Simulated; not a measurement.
In doubt: masses and optical values from hybrid runs of this build are listed as unsure (in some of the runs), which bears on the screening that GW takes from such a start.

CsPbBr3 (Pm-3m), computed twice by G0W0.

```xyz
5
Lattice="5.8700 0.0000 0.0000 0.0000 5.8700 0.0000 0.0000 0.0000 5.8700" Properties=species:S:1:pos:R:3 pbc="T T T"
Cs    0.0000    0.0000    0.0000
Pb    2.9350    2.9350    2.9350
Br    0.0000    2.9350    2.9350
Br    2.9350    0.0000    2.9350
Br    2.9350    2.9350    0.0000
```

The cell and positions come from the Crystallography Open Database and are kept as given unless a step says otherwise. Spin-orbit coupling is left out unless a run names it.

The first (start HSE06, 4×4×4 mesh, 1018 empty bands, screening to 170 eV, PAW set soft_1 files; 1 × NVIDIA H100 80GB HBM3 (shared by 6 runs) with 2 threads of AMD EPYC 7R13 (Zen 3), shared host) gave, on its mesh: starting gap 2.11 eV, G0W0 gap 3.03 eV, RPA ε∞ (mean) 4.28, 2 min.

The second changes start from HSE06 to PBE and frequency model from contour deformation to plasmon pole. What does it give?

It gave: starting gap 1.53 eV, G0W0 gap 2.56 eV, RPA ε∞ (mean) 5.70, 38 s. The G0W0 gap moves by −0.47 eV, −0.58 eV from the start and +0.12 eV from the correction. Σc changes by +0.32 eV at the valence top and −0.06 eV at the conduction bottom, and Σx − Vxc between them by +0.50 eV.

Limits: not at the basis limit; no spin-orbit coupling.

[Paths, hosts, dates, memory and timing lines, banners, echoed tables and standing remarks are left out of the program output.]

[Logs are printed without paths, hosts, clocks, repeated set-up lines and the standing remarks that a program may print on its own settings, such as how far it seeks lower states.]

[Runs of the session that timed out or met a known fault of the program may be left out.]

[Cells called generated may have been cut or substituted from an entry of the Crystallography Open Database or the Materials Project.]

[Hosts, paths, dates, database ids (printed as entryN), source tags and the programs' standing remarks are cut or masked in the printed files.]
